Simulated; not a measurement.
# Simulated XPS, UPS and emission spectra of PtTe2

What would valence photoemission of PtTe2 look like, and what sets its shape?

What experiments report for this system:
- Band energy, type-II Dirac point, binding energy below Fermi level: 0.8 eV (ARPES (earlier work); rounded literature ARPES value quoted in the introduction). Quoted in “Topological Type-II Dirac Fermions Approaching the Fermi Level in a Transition Metal Dichalcogenide NiTe2”, 2018, arxiv:1808.07610.
- Band energy, new 3D Dirac-like dispersion, seen near kz of D, relative to Fermi level: -1.4 eV (ARPES; flux-grown single crystal; Dirac-like feature marked by arrow in ARPES map; energy belongs to a kz near the bulk Dirac point D). “New three-dimensional dispersion in the type-II Dirac semimetals PtTe2 and PdTe2 revealed through Angle Resolved Photoemission Spectroscopy”, 2024, arxiv:2312.15371.
- Band energy, type-II Dirac point, depth below the Fermi level: 0.8 eV (observed value quoted from earlier work; Rounded literature value quoted in passing; depth is relative to the Fermi level, so it depends on the doping of the cited sample.). Quoted in “Defect-induced helicity dependent terahertz emission in Dirac semimetal PtTe2 thin films”, 2024, pmc:10960839.

Method: DFT, PBE, plane-wave PAW, default files, scalar-relativistic, in the first sound run; inputs show where later runs differ.

The database entry behind the starting cell differs from later determinations by our own check (about 0.4 % short, ideal inner coordinate), so it need not match the best structure at ambient conditions.

## 1. The structure

It takes space group P-3m1 (No. 164, trigonal). The conventional cell has a = 4.010 Å, b = 4.010 Å, c = 5.201 Å, α = 90.00°, β = 90.00°, γ = 120.00°. Nearest to Pt lie 6 Te at 2.66 Å. Nearest to Te lie 3 Pt at 2.66 Å. Farther neighbours and most contacts between anions are not listed.

## 2. Self-consistent run, DOS and bands

First the ground state, then the DOS by atom and shell, which the cross sections turn into spectra. The DOS is taken on a denser mesh than the density.

input.yaml

```yaml
crystal:
  lattice:
    - [4.01, 0.0, 0.0]
    - [-2.005, 3.4727618692, 0.0]
    - [0.0, 0.0, 5.201]
  atoms:
    - { symbol: Pt, position: [0.0, 0.0, 0.0] }
    - { symbol: Te, position: [0.6666666667, 0.3333333333, 0.75] }
    - { symbol: Te, position: [0.3333333333, 0.6666666667, 0.25] }
kpoints:
  mp_grid: { grid: [6, 6, 6] }
  band_path:
    path:
      - [[0.0, 0.0, 0.0], [0.5, 0.0, 0.0], [0.333333, 0.333333, 0.0], [0.0, 0.0, 0.0], [0.0, 0.0, 0.5], [0.5, 0.0, 0.5], [0.333333, 0.333333, 0.5], [0.0, 0.0, 0.5]]
      - [[0.5, 0.0, 0.5], [0.5, 0.0, 0.0]]
      - [[0.333333, 0.333333, 0.5], [0.333333, 0.333333, 0.0]]
    npoints: 10
scf:
  occupations: { method: fermi_dirac, width: 0.02 }
  n_extra_bands: 10
hamiltonian:
  xc: pbe
  pseudopotentials: { kind: paw }
output:
  forces: true
  stress: true
  dos:
    projected: true
    de: 0.05
    e_range: [-30, 12]
    nscf_kmesh: { grid: [12, 12, 10] }
  fatbands: true
  write_density: true
  write_potential: true
  elf: true
  volumetric_format: npy
```

Launch:

```console
$ dft run input.yaml --threads 2 --pin off --max-ram 4096MiB --backend cpu --events-out ev --progress --plain --runs-dir out
```

Numbers of over 12 decimals in the logs are rounded to 6 here.

The program printed:

```text
scf.n_extra_bands = 10 over 25 filled bands (N_el = 50.0): the run solves 35 bands
Engine: dft, aarch64-unknown-linux-gnu
Pseudopotentials: kind: paw
Pseudopotential: Pt, paw, valence charge 18, recommended cutoff 420 eV (normal), Pt.paw
Pseudopotential: Te, paw, valence charge 16, recommended cutoff 420 eV (normal), Te.paw
Functional definition: PBE
  parameter kappa = 0.804
  parameter beta = 0.066725
  exchange = pbe_x(kappa = kappa, mu = beta*pi^2/3)
  correlation = pbe_c(beta = beta)
Crystal: 3 atoms, lattice volume = 72.428 Å³
Basis set: ecut = 420 eV, 1409 PW (Γ), exchange–correlation on 54×54×72 points (8 copies of the dense FFT grid, shifted against one another)
Bands: 35, of which v1, the nominal top of the filled ones, is band 25 counted from 1 (24 counted from 0)
Symmetry: 12 space group operations
Space group: P-3m1 (ITA 164), of the structure as read, at distance tolerance 4.2e-5 Å
k-points: 34 of 216
Non-local potential: Pt, projectors of the file, l = 0: 3, l = 1: 2, l = 2: 2, l = 3: 1
Non-local potential: Te, projectors of the file, l = 0: 2, l = 1: 2, l = 2: 2, l = 3: 2
PAW form: soft (Blöchl's): semilocal exchange-correlation on the pseudo side does not see the compensation charge
PAW one-centre angular grid: Pt, 590 points (default); XC on 64 Gauss nodes
PAW one-centre angular grid: Te, 590 points (default); XC on 64 Gauss nodes
Initial density: superposition of atomic densities (neutral atoms: chi_scale 0, normalization atom), corrected by the library's trained network
Initial wavefunctions: pseudopotential atomic-orbital guess
Functional: x = pbe(κ = 0.804, μ = 0.219515), c = pbe(β = 0.066725)
SCF iter   1: F=—  HF=-26483.951852 eV  |F-HF|=—  |Δ(HF+E_count)|=         —  Δρ=2.45e-3  dr2=4.28e-3  ethr=1.77e-3  ⟨swp⟩=7.0  Hψ=5563  notcnv=0  defer=10
preconditioner: auto → LDOS  [metal: Δε(μ)=0.016 eV  Ē_g=11.985 eV  σ=0.020 eV  W_gap=0.19  n_scr=22 (ndim 8)  ℏωp=20.5 eV  f_vac=0.015  D(μ)=2.06/eV (n_scr^D=20)  β→1.0]
SCF iter   2: F=—  HF=-26483.952251 eV  |F-HF|=—  |Δ(HF+E_count)|=   3.99e-4  Δρ=1.18e-3  dr2=1.34e-3  ethr=8.56e-6  ⟨swp⟩=2.5  Hψ=2474  notcnv=0  defer=129
SCF iter   3: F=—  HF=-26483.951901 eV  |F-HF|=—  |Δ(HF+E_count)|=   3.49e-4  Δρ=3.70e-4  dr2=1.31e-4  ethr=2.68e-6  ⟨swp⟩=2.0  Hψ=1983  notcnv=0  defer=129
SCF iter   4: F=—  HF=-26483.951874 eV  |F-HF|=—  |Δ(HF+E_count)|=   2.71e-5  Δρ=7.16e-5  dr2=4.26e-6  ethr=2.62e-7  ⟨swp⟩=2.0  Hψ=1767  notcnv=0  defer=129
SCF iter   5: F=—  HF=-26483.951856 eV  |F-HF|=—  |Δ(HF+E_count)|=   1.85e-5  Δρ=1.13e-5  dr2=6.98e-8  ethr=8.53e-9  ⟨swp⟩=2.8  Hψ=1772  notcnv=0  defer=129
SCF iter   6: F=-26483.951856 eV  HF=-26483.951856 eV  |F-HF|=3.02e-10  |Δ(HF+E_count)|=   8.13e-8  Δρ=2.11e-6  dr2=3.67e-9  ethr=1.40e-10  ⟨swp⟩=12.1  Hψ=8514  notcnv=0
SCF 1 converged in 6 iterations: F = -26483.951856 eV  dr2 = 3.67e-9
  greatest PAW one-centre occupation: 1.000 electrons in one spin orbital (limit 2), on the Pt atom at site 0 (counted from 0), in its partial waves of l = 0
NSCF: frozen V_eff on 93 k-points
NSCF: frozen V_eff on 162 k-points
SCF converged after 6 iterations
Free energy (F): -26483.951856 eV
Harris-Foulkes:  -26483.951856 eV  (|F-HF|=3.02e-10)
Internal energy: -26483.949429 eV  (E = F + TS)
E sigma→0 (E₀):  -26483.950643 eV
Entropy (-TS):   -0.002427 eV (-0.809 meV/atom)
Fermi energy:    14.084467 eV
--- Per-component energies (eV) ---
  E_band       = -688.937503
  E_kinetic    = 1004.259359
  E_local      = -4539.291161  (includes V_loc(G=0)·N_el)
  E_nonlocal   = -421.459543
  E_hartree    = 2416.042736
  E_xc         = -513.083622
  E_vxc        = -514.839394  (∫ρ·V_xc dr)
  E_paw        = -18779.445554  (= ΣΔE_a)
  E_vpaw       = -1049.692331  (= ΣTr[D̂ρ^β])
  E_aug_tail   = -0.000137  (compensation charges beyond the density's cutoff)
  E_ewald      = -5650.971506
  E_smearing   = -0.002427  (= −TS)
  E_closure    = -0.000000  (closes the sum)
  Σ components = -26483.951856   (vs F -26483.951856, Δ=0.00e0)
--- Forces (eV/Å), atoms counted from 1 ---
  atom   1  Pt     0.00000000     0.00000000     0.00000000
  atom   2  Te    -0.00000000    -0.00000000    -1.00400930
  atom   3  Te     0.00000000     0.00000000     1.00400930
  max |Σ_I F_I| component: 2.22e-16 eV/Å
--- Stress (GPa, compression-positive) ---
        9.144112      -0.000000      -0.000000
       -0.000000       9.144112       0.000000
       -0.000000       0.000000       7.808550
  P = ⅓ Tr σ = 8.6989 GPa (86.989 kbar)
--- Band table (eV; the first three rows and the last of 34) ---
  k-point 0: bands = [... 21 lower, 11.3654, 13.5401, 13.5401, 15.2919, 15.2919, 15.4812, 16.8369, 18.5231, ... 6 higher]
  k-point 1: bands = [... 21 lower, 11.4063, 13.3634, 13.3634, 14.8285, 15.5661, 15.5661, 17.0210, 18.9871, ... 6 higher]
  k-point 2: bands = [... 21 lower, 11.5594, 13.0798, 13.0798, 13.5754, 16.1057, 16.1057, 17.6406, 19.3906, ... 6 higher]
  k-point 33: bands = [... 21 lower, 10.0115, 10.3737, 11.2870, 11.2870, 16.5703, 16.5703, 19.9724, 20.8885, ... 6 higher]
```

Wall time 11 s (2 threads of Arm Neoverse V2, shared host); peak memory 0.47 GiB; 22 s of CPU time.

The column dr2 measures how far the density is from self-consistency, as an energy; F and HF (Harris–Foulkes) agree once it is small.

Numbers from this step:

| Property | Result |
| --- | --- |
| free energy | -26483.9519 eV |
| energy at zero smearing | -26483.9506 eV |
| smearing term TS | 0.002427 eV |
| Fermi energy | 14.08 eV |
| symmetry operations | 12 |
| pressure | 8.699 GPa |
| zero of energy | Fermi level |
| share of occupied states in no projected shell | 0.0121 of the occupied states in the window |
| DOS at the Fermi level | 1.059 states/eV/cell |

Electronic bands along the path, in eV, zero at the Fermi level; # counts the bands kept:

```csv
point,#8,#9,#10,#11,#12,#13,#14,#15
Γ,-2.81,-0.63,-0.63,1.12,1.12,1.31,2.66,4.35
halfway,-3.57,-2.43,-1.97,-1.04,1.33,1.97,3.58,5.69
M,-3.75,-3.63,-3.54,-2.98,0.19,2.57,3.65,5.28
halfway,-3.80,-3.09,-2.94,-1.86,-0.04,1.10,3.23,5.09
K,-3.96,-2.24,-2.08,-2.08,-0.20,-0.20,2.79,6.40
halfway,-3.72,-2.68,-2.57,-0.15,0.65,1.55,3.74,5.18
Γ,-2.81,-0.63,-0.63,1.12,1.12,1.31,2.66,4.35
halfway,-2.71,-0.96,-0.96,0.04,1.66,1.66,3.12,5.17
A,-2.36,-1.42,-1.22,-1.22,2.23,2.23,4.00,4.95
halfway,-3.41,-1.67,-1.46,-1.01,0.72,0.81,3.36,5.11
L,-3.72,-3.44,-2.75,-0.85,0.58,1.36,4.24,4.24
halfway,-3.79,-3.74,-2.76,-2.16,1.63,2.17,4.64,5.22
H,-4.16,-3.80,-2.89,-2.89,2.40,2.40,5.80,6.72
halfway,-3.55,-1.99,-1.80,-1.33,0.30,1.56,4.43,5.02
A,-2.36,-1.42,-1.22,-1.22,2.23,2.23,4.00,4.95
jump to L,-3.72,-3.44,-2.75,-0.85,0.58,1.36,4.24,4.24
halfway,-3.73,-3.52,-3.21,-1.88,1.28,1.46,3.18,4.15
M,-3.75,-3.63,-3.54,-2.98,0.19,2.57,3.65,5.28
jump to H,-4.16,-3.80,-2.89,-2.89,2.40,2.40,5.80,6.72
halfway,-3.96,-3.15,-2.59,-2.59,1.04,1.04,4.22,6.59
K,-3.96,-2.24,-2.08,-2.08,-0.20,-0.20,2.79,6.40
```

Of the projections kept (Pt s, Pt d, Te s, Te p, not projected), the largest for each band there; the rest of the weight can lie on other orbitals:

| point | #8 | #9 | #10 | #11 | #12 | #13 | #14 | #15 |
| --- | --- | --- | --- | --- | --- | --- | --- | --- |
| Γ | Pt d 0.68 | Te p 0.95 | Te p 0.95 | Te p 0.70 | Te p 0.70 | Te p 0.92 | not projected 0.91 | Pt s 0.53 |
| M | Pt d 0.94 | Te p 0.97 | Te p 0.95 | Pt d 0.53 | Te p 0.52 | Te p 0.78 | not projected 0.35 | not projected 1.00 |
| K | Pt d 0.98 | Te p 0.95 | Te p 0.64 | Te p 0.64 | Te p 0.49 | Te p 0.49 | Pt s 0.46 | not projected 0.83 |
| Γ | Pt d 0.68 | Te p 0.95 | Te p 0.95 | Te p 0.70 | Te p 0.70 | Te p 0.92 | not projected 0.91 | Pt s 0.53 |
| A | Te p 0.88 | Te p 0.38 | Te p 0.98 | Te p 0.98 | Te p 0.74 | Te p 0.74 | not projected 1.00 | not projected 0.99 |
| L | Pt d 0.98 | Pt d 0.77 | Te p 0.95 | Te p 0.90 | Te p 0.70 | Te p 0.48 | not projected 0.95 | Te p 0.47 |

The DOS has structure finer than the step of the table below, so its rows give means over 1 eV, whole bins alone (the curve runs from -15.8 to 7.38 eV). Peaks (eV: height): total -11.9: 4.85, -5.5: 5.03, -4.3: 8.11, -3.7: 7.51; Pt 5d -5.5: 2.64, -4.3: 5.96, -3.7: 6.43; Te 5p -5.9: 1.81, -5.5: 2.01, -4.3: 1.72, -1.8: 1.83; Te 5s -11.9: 4.08; Pt 6s -6.9: 0.421, -5.4: 0.200, -3.7: 0.291, 3.6: 0.721.

* holds the states left over by the projection beside any projected weight of its own. Table of DOS by E, zero at the Fermi level; means over each step; values in states/eV/cell:

| E (eV) | total | Pt 5d | Te 5p | Te 5s | Pt 6s | Pt 6p* | Te 4d |
| --- | --- | --- | --- | --- | --- | --- | --- |
| -15 | 0 | 0 | 0 | 0 | 0 | 0 | 0 |
| -14 | 0.371 | 0.00314 | 0.0225 | 0.242 | 0.103 | 3.0e-4 | 2.3e-5 |
| -13 | 0.916 | 0.0227 | 0.0746 | 0.680 | 0.135 | 0.00201 | 1.3e-4 |
| -12 | 2.37 | 0.217 | 0.103 | 2.00 | 0.0481 | 0.00731 | 2.5e-4 |
| -11 | 0.339 | 0.0300 | 0.00841 | 0.297 | 0.00120 | 0.00168 | 3.1e-5 |
| -10 | 0 | 0 | 0 | 0 | 0 | 0 | 0 |
| -9 | 0 | 0 | 0 | 0 | 0 | 0 | 0 |
| -8 | 0.00472 | 8.9e-4 | 0.00291 | 9.8e-5 | 8.0e-4 | 2.1e-5 | 2.3e-6 |
| -7 | 1.45 | 0.357 | 0.842 | 0.0494 | 0.193 | 0.00982 | 7.5e-4 |
| -6 | 3.45 | 1.71 | 1.55 | 0.0740 | 0.0855 | 0.0250 | 0.00207 |
| -5 | 2.68 | 1.47 | 0.967 | 0.123 | 0.0919 | 0.0300 | 0.00158 |
| -4 | 4.13 | 3.16 | 0.730 | 0.0975 | 0.0979 | 0.0433 | 0.00180 |
| -3 | 2.68 | 1.20 | 1.29 | 0.0779 | 0.0635 | 0.0539 | 7.3e-4 |
| -2 | 2.10 | 0.565 | 1.39 | 0.0638 | 0.0178 | 0.0647 | 4.4e-4 |
| -1 | 1.17 | 0.154 | 0.925 | 0.0307 | 0.00926 | 0.0500 | 2.3e-4 |
| 0 | 1.05 | 0.257 | 0.672 | 0.0622 | 0.0142 | 0.0434 | 3.3e-4 |
| 1 | 1.88 | 0.418 | 1.27 | 0.0613 | 0.0286 | 0.0985 | 5.7e-4 |
| 2 | 1.41 | 0.269 | 1.04 | 0.0213 | 0.0153 | 0.0646 | 2.6e-4 |
| 3 | 0.422 | 0.0123 | 0.115 | 0.0108 | 0.135 | 0.149 | 1.7e-4 |
| 4 | 1.52 | 0.0379 | 0.392 | 0.0294 | 0.397 | 0.659 | 4.3e-4 |
| 5 | 1.69 | 0.0185 | 0.164 | 0.0267 | 0.193 | 1.28 | 1.7e-4 |
| 6 | 1.57 | 0.0105 | 0.0506 | 0.0101 | 0.0523 | 1.44 | 4.1e-5 |

This run's widths, added to any smearing of the DOS itself: Gaussian 0.1 eV, Lorentzian 0.2 eV. Table of intensity by binding energy, zero at the Fermi level; values in % of the maximum within 13 eV:

```csv
binding energy (eV),21.2 eV,150 eV,1486.7 eV,8047.8 eV
-1,0.535,0.630,0.507,0.574
0,4.60,5.76,4.25,5.07
1,13.1,16.6,11.2,13.9
2,27.0,31.8,24.7,28.3
3,40.5,44.0,38.7,41.5
4,52.3,51.0,52.3,51.6
5,34.7,37.3,34.5,36.2
6,56.4,59.5,54.3,56.9
7,16.2,20.6,15.4,19.2
8,1.28,1.62,1.30,1.53
9,0.563,0.927,0.675,0.863
10,0.341,1.10,0.641,1.00
11,0.491,8.58,3.70,7.59
12,-,64.4,28.1,57.1
13,-,19.2,7.76,17.2
14,-,7.62,3.06,7.08
15,-,0.650,0.309,0.593
```

Maxima picked by a test of local sharpness, so broad peaks and shoulders can be missing; peaks within 0.45 eV of a curve's cut are left out. Valence peaks, by row:

| photon energy (eV) | binding energy (eV) | height (% of the maximum within 13 eV) | main shell | its share (%) |
| --- | --- | --- | --- | --- |
| 21.2 | 5.85 | 63.66 | Pt 5d | 77.25 |
| 21.2 | 5.6 | 64.22 | Pt 5d | 77.5 |
| 21.2 | 4.35 | 100 | Pt 5d | 88.67 |
| 21.2 | 3.75 | 86.21 | Pt 5d | 93.97 |
| 21.2 | 2.85 | 41.41 | Pt 5d | 68.7 |
| 21.2 | 1.9 | 27.58 | Pt 5d | 50.37 |
| 150 | 11.9 | 68.99 | Te 5s | 88.4 |
| 150 | 5.85 | 66.37 | Pt 5d | 67.02 |
| 150 | 5.55 | 68.16 | Pt 5d | 65.5 |
| 150 | 4.35 | 100 | Pt 5d | 80.21 |
| 150 | 3.75 | 82.81 | Pt 5d | 88.5 |
| 150 | 2.85 | 45.15 | Pt 5d | 57.01 |
| 150 | 1.85 | 33.12 | Te 5p | 56.59 |
| 1487 | 11.9 | 30.22 | Te 5s | 73.63 |
| 1487 | 5.85 | 61.61 | Pt 5d | 80.77 |
| 1487 | 5.6 | 62.62 | Pt 5d | 80.43 |
| 1487 | 4.35 | 100 | Pt 5d | 89.73 |
| 1487 | 3.75 | 86.95 | Pt 5d | 94.27 |
| 1487 | 2.85 | 39.25 | Pt 5d | 73.35 |
| 1487 | 1.9 | 25.04 | Pt 5d | 56.15 |
| 8048 | 11.9 | 61.19 | Te 5s | 86.72 |
| 8048 | 5.85 | 63.88 | Pt 5d | 72.96 |
| 8048 | 5.55 | 65.65 | Pt 5d | 71.25 |
| 8048 | 4.35 | 100 | Pt 5d | 84.03 |
| 8048 | 3.75 | 84.95 | Pt 5d | 90.37 |
| 8048 | 2.85 | 42.22 | Pt 5d | 63.86 |
| 8048 | 1.9 | 29.09 | Te 5p | 47.85 |

Shapes are the site's partial DOS without matrix elements, which overweights lines from ligand s bands. Intensity, Pt L-beta5 against emission energy less the core level's binding energy, zero at the Fermi level; read off at these points:

```
emission energy less the core level's binding energy (eV)  intensity, Pt L-beta5 (% of the unpolarised maximum)
                                                   -15.50                                                  7.97
                                                   -15.00                                                  8.86
                                                   -14.50                                                  9.90
                                                   -14.00                                                  11.1
                                                   -13.50                                                  12.5
                                                   -13.00                                                  14.0
                                                   -12.50                                                  15.6
                                                   -12.00                                                  17.2
                                                   -11.50                                                  19.0
                                                   -11.00                                                  20.9
                                                   -10.50                                                  23.2
                                                   -10.00                                                  26.1
                                                    -9.50                                                  29.7
                                                    -9.00                                                  34.4
                                                    -8.50                                                  40.2
                                                    -8.00                                                  47.3
                                                    -7.50                                                  55.6
                                                    -7.00                                                  64.9
                                                    -6.50                                                  74.6
                                                    -6.00                                                  83.8
                                                    -5.50                                                  91.7
                                                    -5.00                                                  97.2
                                                    -4.50                                                  99.9
                                                    -4.32                                                 100.0
                                                    -4.00                                                  99.0
                                                    -3.50                                                  94.8
                                                    -3.00                                                  87.8
                                                    -2.50                                                  79.0
                                                    -2.00                                                  69.5
                                                    -1.50                                                  60.2
                                                    -1.00                                                  51.5
                                                    -0.50                                                  43.7
                                                     0.00                                                  37.1
                                                     0.50                                                  31.5
                                                     1.00                                                  26.8
```

Valence density in the ac plane at fractional y = 0.000, with atoms of Pt within 0.2 Å of it. It is the smooth field of the valence electrons, not physical close to the nuclei.

Values in e/Å³, 18 rows by 14 columns, each cell a mean:
```
10  8  4  1  0  0  0  0  0  0  1  2  6  9
 7  5  2  1  0  0  0  0  0  0  0  1  3  6
 2  1  1  0  0  0  0  0  0  0  0  0  1  2
 1  1  0  0  0  0  0  0  0  0  0  0  0  1
 0  0  0  0  0  0  0  0  0  0  0  0  0  0
 0  0  0  0  0  0  0  0  0  0  0  0  0  0
 0  0  0  0  0  0  0  0  0  0  0  0  0  0
 0  0  0  0  0  0  0  0  0  0  0  0  0  0
 0  0  0  0  0  0  0  0  0  0  0  0  0  0
 0  0  0  0  0  0  0  0  0  0  0  0  0  0
 0  0  0  0  0  0  0  0  0  0  0  0  0  0
 0  0  0  0  0  0  0  0  0  0  0  0  0  0
 0  0  0  0  0  0  0  0  0  0  0  0  0  0
 0  0  0  0  0  0  0  0  0  0  0  0  0  0
 1  1  1  0  0  0  0  0  0  0  0  0  1  1
 5  3  1  1  0  0  0  0  0  0  0  1  2  4
10  8  3  1  0  0  0  0  0  0  1  2  5  8
12 10  5  2  0  0  0  0  0  0  1  2  7 10
```
Columns run along a (4.0 Å), rows up along c (5.2 Å). Atoms in or near the plane, at fractional coordinates: Pt at (0.00, 0.00).

(Part 1 of 4 ends here.)

[Logs are printed without paths, hosts, clocks, repeated set-up lines and the standing remarks that a program may print on its own settings, such as how far it seeks lower states.]

[Hosts, paths, dates, database ids (printed as entryN), source tags and the programs' standing remarks are cut or masked in the printed files.]

[Maps of the electrostatic potential energy from the program leave out the sawtooth potential of an applied field or a dipole correction, so their vacuum need not be flat; work functions include it.]

[Peak lists hold at most the 14 tallest peaks of each spectrum; further lines can be left out.]
